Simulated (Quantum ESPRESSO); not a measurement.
# AlN (F-43m): interpolated phonons against the q mesh

How many wavevectors do the phonons of AlN (F-43m) need?

Main program and level: Quantum ESPRESSO 7.5; DFT LDA, scalar-relativistic, plane waves, PseudoDojo norm-conserving pseudopotentials.

## (1) The starting structure

The structure is cubic, space group F-43m (No. 216). The conventional cell has a = 4.368 Å, b = 4.368 Å, c = 4.368 Å, α = 90.00°, β = 90.00°, γ = 90.00°. Al has 4 N at 1.89 Å nearest. Nearest to N lie 4 Al at 1.89 Å. Farther neighbours and most contacts between anions are not listed.

## (2) A first look

Before anything dear is run, a loose run with smearing shows whether this is a metal and how far the cell is from rest.

The input, probe.in:

```
 &control
    calculation='scf',
    prefix='x',
    outdir='./tmp',
    pseudo_dir='./pseudo',
    tprnfor=.true.,
    tstress=.true.,
    verbosity='high',
 /
 &system
    ibrav=0,
    nat=2,
    ntyp=2,
    ecutwfc=84.0,
    occupations='smearing',
    smearing='gaussian',
    degauss=0.01,
 /
 &electrons
    conv_thr=1.0d-07,
    mixing_beta=0.7,
    electron_maxstep=100,
 /
ATOMIC_SPECIES
 Al     26.9815  Al.upf
 N      14.0070  N.upf
CELL_PARAMETERS angstrom
    -2.183993560    0.000000000    2.183993560
     0.000000000    2.183993560    2.183993560
    -2.183993560    2.183993560    0.000000000
ATOMIC_POSITIONS crystal
 Al     0.000000000   0.000000000   0.000000000
 N      0.750000000   0.750000000   0.750000000
K_POINTS automatic
 8 8 8 0 0 0
```

On the command line:

```console
> OMP_NUM_THREADS=1 mpirun -n 4 pw.x -nk 4 -in probe.in > probe.out
```

The program printed:

```text
[banners, grids, parts of the stress and lines that vanish by symmetry left out]
Program PWSCF v.7.5
     Message from routine setup:
     using ibrav=0 with symmetry is DISCOURAGED, use correct ibrav instead
[...]
kinetic-energy cutoff     =      84.0000  Ry
     charge density cutoff     =     336.0000  Ry
     scf convergence threshold =      1.0E-07
[...]
Exchange-correlation= SLA  PW   NOGX NOGC
                           (   1   4   0   0   0   0   0)
[...]
24 Sym. Ops. (no inversion) found
[...]
(     0          1          0      )
                  (     0          0          1      )
[...]
(  0.0000000  1.0000000  0.0000000 )
                  ( -0.0000000 -0.0000000  1.0000000 )
[...]
(     1          0         -1      )
                  (     0          0         -1      )
[...]
(  0.0000000  1.0000000  0.0000000 )
[...]
(    -1          0          1      )
                  (    -1          0          0      )
[...]
( -0.0000000 -0.0000000  1.0000000 )
                  (  0.0000000 -1.0000000 -0.0000000 )
[...]
number of k points=    29  Gaussian smearing, width (Ry)=  0.0100
[...]
End of self-consistent calculation
[...]
the Fermi energy is     9.0377 ev
!    total energy              =     -25.68364344 Ry
[...]
convergence has been achieved in   8 iterations
[...]
atom    1 type  1   force =    -0.00000000    0.00000000   -0.00000000
     atom    2 type  2   force =     0.00000000   -0.00000000    0.00000000
[...]
Total force =     0.000000     Total SCF correction =     0.000000
[...]
total   stress  (Ry/bohr**3)                   (kbar)     P=      -47.94
[...]
XML data file, charge density, pseudopotentials, collected wavefunctions

   JOB DONE.
```

Wall time 2.5 s (4 MPI ranks of Intel Xeon Platinum 8375C at 2.90GHz (Ice Lake), shared host).

This step gave:

```
volume per atom   : 10.42 Å³
pressure          : -4.794 GPa
gap on the k-mesh : 3.260 eV
```

A gap of 3.3 eV opens on this mesh, so the crystal is taken as an insulator; the start stands at -4.8 GPa.

## (3) Relaxation

The relaxation runs at a cutoff a fifth above that of the response, since stress converges more slowly with the basis than frequencies do. Forces and stress are brought to rest with tight thresholds.

The input, relax.in:

```
 &control
    calculation='vc-relax',
    prefix='x',
    outdir='./tmp',
    pseudo_dir='./pseudo',
    tprnfor=.true.,
    tstress=.true.,
    forc_conv_thr=2.0d-05,
    etot_conv_thr=1.0d-07,
    nstep=40,
 /
 &system
    ibrav=0,
    nat=2,
    ntyp=2,
    ecutwfc=101,
    occupations='fixed',
    nbnd=6,
 /
 &electrons
    conv_thr=1.0d-11,
    mixing_beta=0.7,
    electron_maxstep=100,
 /
 &ions
 /
 &cell
    press_conv_thr=0.2,
 /
ATOMIC_SPECIES
 Al     26.9815  Al.upf
 N      14.0070  N.upf
CELL_PARAMETERS angstrom
    -2.183993560    0.000000000    2.183993560
     0.000000000    2.183993560    2.183993560
    -2.183993560    2.183993560    0.000000000
ATOMIC_POSITIONS crystal
 Al     0.000000000   0.000000000   0.000000000
 N      0.750000000   0.750000000   0.750000000
K_POINTS automatic
 8 8 8 0 0 0
```

On the command line:

```console
> OMP_NUM_THREADS=1 mpirun -n 4 pw.x -nk 4 -in relax.in > relax.out
```

The program printed:

```text
[banners, grids, parts of the stress and lines that vanish by symmetry left out]
[banner, memory and clock lines left out]
Program PWSCF v.7.5

[...]
kinetic-energy cutoff     =     101.0000  Ry
     charge density cutoff     =     404.0000  Ry
     scf convergence threshold =      1.0E-11
[...]
energy convergence thresh.=      1.0E-07
     force convergence thresh. =      2.0E-05
     press convergence thresh. =      2.0E-01
     Exchange-correlation= SLA  PW   NOGX NOGC
                           (   1   4   0   0   0   0   0)
[...]
24 Sym. Ops. (no inversion) found
[...]
number of k points=    29
[...]
End of self-consistent calculation
[...]
highest occupied, lowest unoccupied level (ev):     6.6468    9.9053
!    total energy              =     -25.68367886 Ry
[...]
convergence has been achieved in  14 iterations
[...]
atom    1 type  1   force =     0.00000000    0.00000000   -0.00000000
     atom    2 type  2   force =    -0.00000000   -0.00000000    0.00000000
     Total force =     0.000000     Total SCF correction =     0.000000
[...]
total   stress  (Ry/bohr**3)                   (kbar)     P=      -48.35
[...]
number of bfgs steps    =   0
[...]
CELL_PARAMETERS (angstrom)
[...]
ATOMIC_POSITIONS (crystal)
Al              -0.0000000000       -0.0000000000        0.0000000000
N                0.7500000000        0.7500000000        0.7500000000
[...]
New effective cutoffs (rho, wfc):  409.99  102.67
[...]
End of self-consistent calculation
[...]
highest occupied, lowest unoccupied level (ev):     6.9046   10.1754
!    total energy              =     -25.68424014 Ry
[...]
convergence has been achieved in   9 iterations
[...]
atom    1 type  1   force =    -0.00000000    0.00000000   -0.00000000
     atom    2 type  2   force =    -0.00000000   -0.00000000    0.00000000
     Total force =     0.000000     Total SCF correction =     0.000000
[...]
total   stress  (Ry/bohr**3)                   (kbar)     P=        1.33
[...]
number of bfgs steps    =   1
[...]
CELL_PARAMETERS (angstrom)
[...]
ATOMIC_POSITIONS (crystal)
Al              -0.0000000000       -0.0000000000        0.0000000000
N                0.7500000000        0.7500000000        0.7500000000
[...]
New effective cutoffs (rho, wfc):  409.81  102.63
[...]
End of self-consistent calculation
[...]
highest occupied, lowest unoccupied level (ev):     6.8977   10.1682
!    total energy              =     -25.68424053 Ry
[...]
convergence has been achieved in   9 iterations
[...]
atom    1 type  1   force =     0.00000000    0.00000000    0.00000000
     atom    2 type  2   force =     0.00000000    0.00000000    0.00000000
     Total force =     0.000000     Total SCF correction =     0.000000
[...]
total   stress  (Ry/bohr**3)                   (kbar)     P=       -0.05
[...]
number of bfgs steps    =   2
[...]
small trust_radius: resetting bfgs history
[...]
CELL_PARAMETERS (angstrom)
[...]
ATOMIC_POSITIONS (crystal)
Al              -0.0000000000        0.0000000000        0.0000000000
N                0.7500000000        0.7500000000        0.7500000000
[...]
New effective cutoffs (rho, wfc):  409.82  102.63
[...]
End of self-consistent calculation
[...]
highest occupied, lowest unoccupied level (ev):     6.8980   10.1685
!    total energy              =     -25.68424053 Ry
[...]
convergence has been achieved in   6 iterations
[...]
atom    1 type  1   force =     0.00000000    0.00000000   -0.00000000
     atom    2 type  2   force =     0.00000000    0.00000000    0.00000000
     Total force =     0.000000     Total SCF correction =     0.000000
[...]
total   stress  (Ry/bohr**3)                   (kbar)     P=        0.00
[...]
bfgs converged in   4 scf cycles and   3 bfgs steps
[...]
End of BFGS Geometry Optimization
     Final enthalpy           =     -25.6842405333 Ry
     File ./tmp/x.bfgs deleted, as requested
[...]
CELL_PARAMETERS (angstrom)
[...]
ATOMIC_POSITIONS (crystal)
Al              -0.0000000000        0.0000000000        0.0000000000
N                0.7500000000        0.7500000000        0.7500000000
[...]
Final scf calculation at the relaxed structure.
[...]
kinetic-energy cutoff     =     101.0000  Ry
     charge density cutoff     =     404.0000  Ry
     scf convergence threshold =      1.0E-13
[...]
press convergence thresh. =      2.0E-01
     Exchange-correlation= SLA  PW   NOGX NOGC
                           (   1   4   0   0   0   0   0)
[...]
24 Sym. Ops. (no inversion) found
[...]
number of k points=    29
[...]
c_bands:  1 eigenvalues not converged
     c_bands:  1 eigenvalues not converged
[...]
End of self-consistent calculation
[...]
highest occupied, lowest unoccupied level (ev):     6.8980   10.1685
!    total energy              =     -25.68423497 Ry
[...]
convergence has been achieved in  17 iterations
[...]
atom    1 type  1   force =     0.00000000    0.00000000    0.00000000
     atom    2 type  2   force =    -0.00000000   -0.00000000   -0.00000000
     Total force =     0.000000     Total SCF correction =     0.000000
[...]
total   stress  (Ry/bohr**3)                   (kbar)     P=        0.02
[...]
XML data file, charge density, pseudopotentials, collected wavefunctions
```

It took 11 s on 4 MPI ranks; 45 s of CPU time.

Relaxation path:

| step | energy less that of the first step (eV) | largest force (eV/Å) | pressure (GPa) | volume (Å³) |
| --- | --- | --- | --- | --- |
| 1 | 0.0000 | 0.0000 | -4.83 | 20.83 |
| 2 | -0.0076 | 0.0000 | 0.13 | 20.33 |
| 3 | -0.0076 | 0.0000 | -0.01 | 20.34 |
| 4 | -0.0076 | 0.0000 | 0.00 | 20.34 |
| 5 | -0.0076 | 0.0000 | 0.00 | 20.34 |

| conventional cell, symmetrised | before | after | change |
| --- | --- | --- | --- |
| a (Å) | 4.368 | 4.333 | -0.8 % |
| b (Å) | 4.368 | 4.333 | -0.8 % |
| c (Å) | 4.368 | 4.333 | -0.8 % |
| volume (Å³/atom) | 10.42 | 10.17 | -2.4 % |

The relaxed structure:

```
CELL_PARAMETERS angstrom
-2.16650 0.00000 2.16650
0.00000 2.16650 2.16650
-2.16650 2.16650 0.00000
ATOMIC_POSITIONS crystal
Al 0.00000 0.00000 0.00000
N 0.75000 0.75000 0.75000
```

The last row of the table of steps is pw.x's closing run on a basis chosen anew for the final cell, so its energy can jump.

This step gave:

```yaml
volume_per_atom: 10.17 Å³
pressure: 0.002 GPa
gap_on_the_k_mesh: 3.271 eV
```

The volume changes by -2.4 % from the cell with which this run began.

## (4) Self-consistent run for the response

Perturbation theory inherits every error of the wavefunctions, so the threshold is set near the limit of the arithmetic. With a gap, occupations are fixed, which also allows the response to an electric field.

The input, scf.in:

```
 &control
    calculation='scf',
    prefix='x',
    outdir='./tmp',
    pseudo_dir='./pseudo',
    tprnfor=.true.,
    tstress=.true.,
 /
 &system
    ibrav=0,
    nat=2,
    ntyp=2,
    ecutwfc=84.0,
    occupations='fixed',
    nbnd=6,
 /
 &electrons
    conv_thr=1.0d-12,
    mixing_beta=0.7,
    electron_maxstep=100,
 /
ATOMIC_SPECIES
 Al     26.9815  Al.upf
 N      14.0070  N.upf
CELL_PARAMETERS angstrom
    -2.166501275    0.000000000    2.166501275
     0.000000000    2.166501275    2.166501275
    -2.166501275    2.166501275    0.000000000
ATOMIC_POSITIONS crystal
 Al     0.000000000   0.000000000   0.000000000
 N      0.750000000   0.750000000   0.750000000
K_POINTS automatic
 8 8 8 0 0 0
```

On the command line:

```console
> OMP_NUM_THREADS=1 mpirun -n 4 pw.x -nk 4 -in scf.in > scf.out
```

The program printed:

```text
[banners, grids, parts of the stress and lines that vanish by symmetry left out]
[banner, memory and clock lines left out]
Program PWSCF v.7.5

[...]
kinetic-energy cutoff     =      84.0000  Ry
     charge density cutoff     =     336.0000  Ry
     scf convergence threshold =      1.0E-12
[...]
Exchange-correlation= SLA  PW   NOGX NOGC
                           (   1   4   0   0   0   0   0)
[...]
24 Sym. Ops. (no inversion) found
[...]
number of k points=    29
[...]
End of self-consistent calculation
[...]
highest occupied, lowest unoccupied level (ev):     6.8981   10.1686
!    total energy              =     -25.68419865 Ry
[...]
convergence has been achieved in  13 iterations
[...]
atom    1 type  1   force =     0.00000000    0.00000000   -0.00000000
     atom    2 type  2   force =     0.00000000    0.00000000    0.00000000
     Total force =     0.000000     Total SCF correction =     0.000000
[...]
total   stress  (Ry/bohr**3)                   (kbar)     P=        0.12
[...]
XML data file, charge density, pseudopotentials, collected wavefunctions
```

The job ended after 2.9 s (4 MPI ranks; 11 s of CPU time).

Read from the output:

```
pressure          : 0.01200 GPa
gap on the k-mesh : 3.270 eV
```

The cell stands at 0.012 GPa, close enough for phonons.

(Continued in part 2 of 4.)

[Host names and launcher messages were left out of these logs when they were recorded.]

[Logs are printed without paths, hosts, clocks, repeated set-up lines and the standing remarks that a program may print on its own settings, such as how far it seeks lower states.]

[Hosts, paths, dates, database ids (printed as entryN), source tags and the programs' standing remarks are cut or masked in the printed files.]
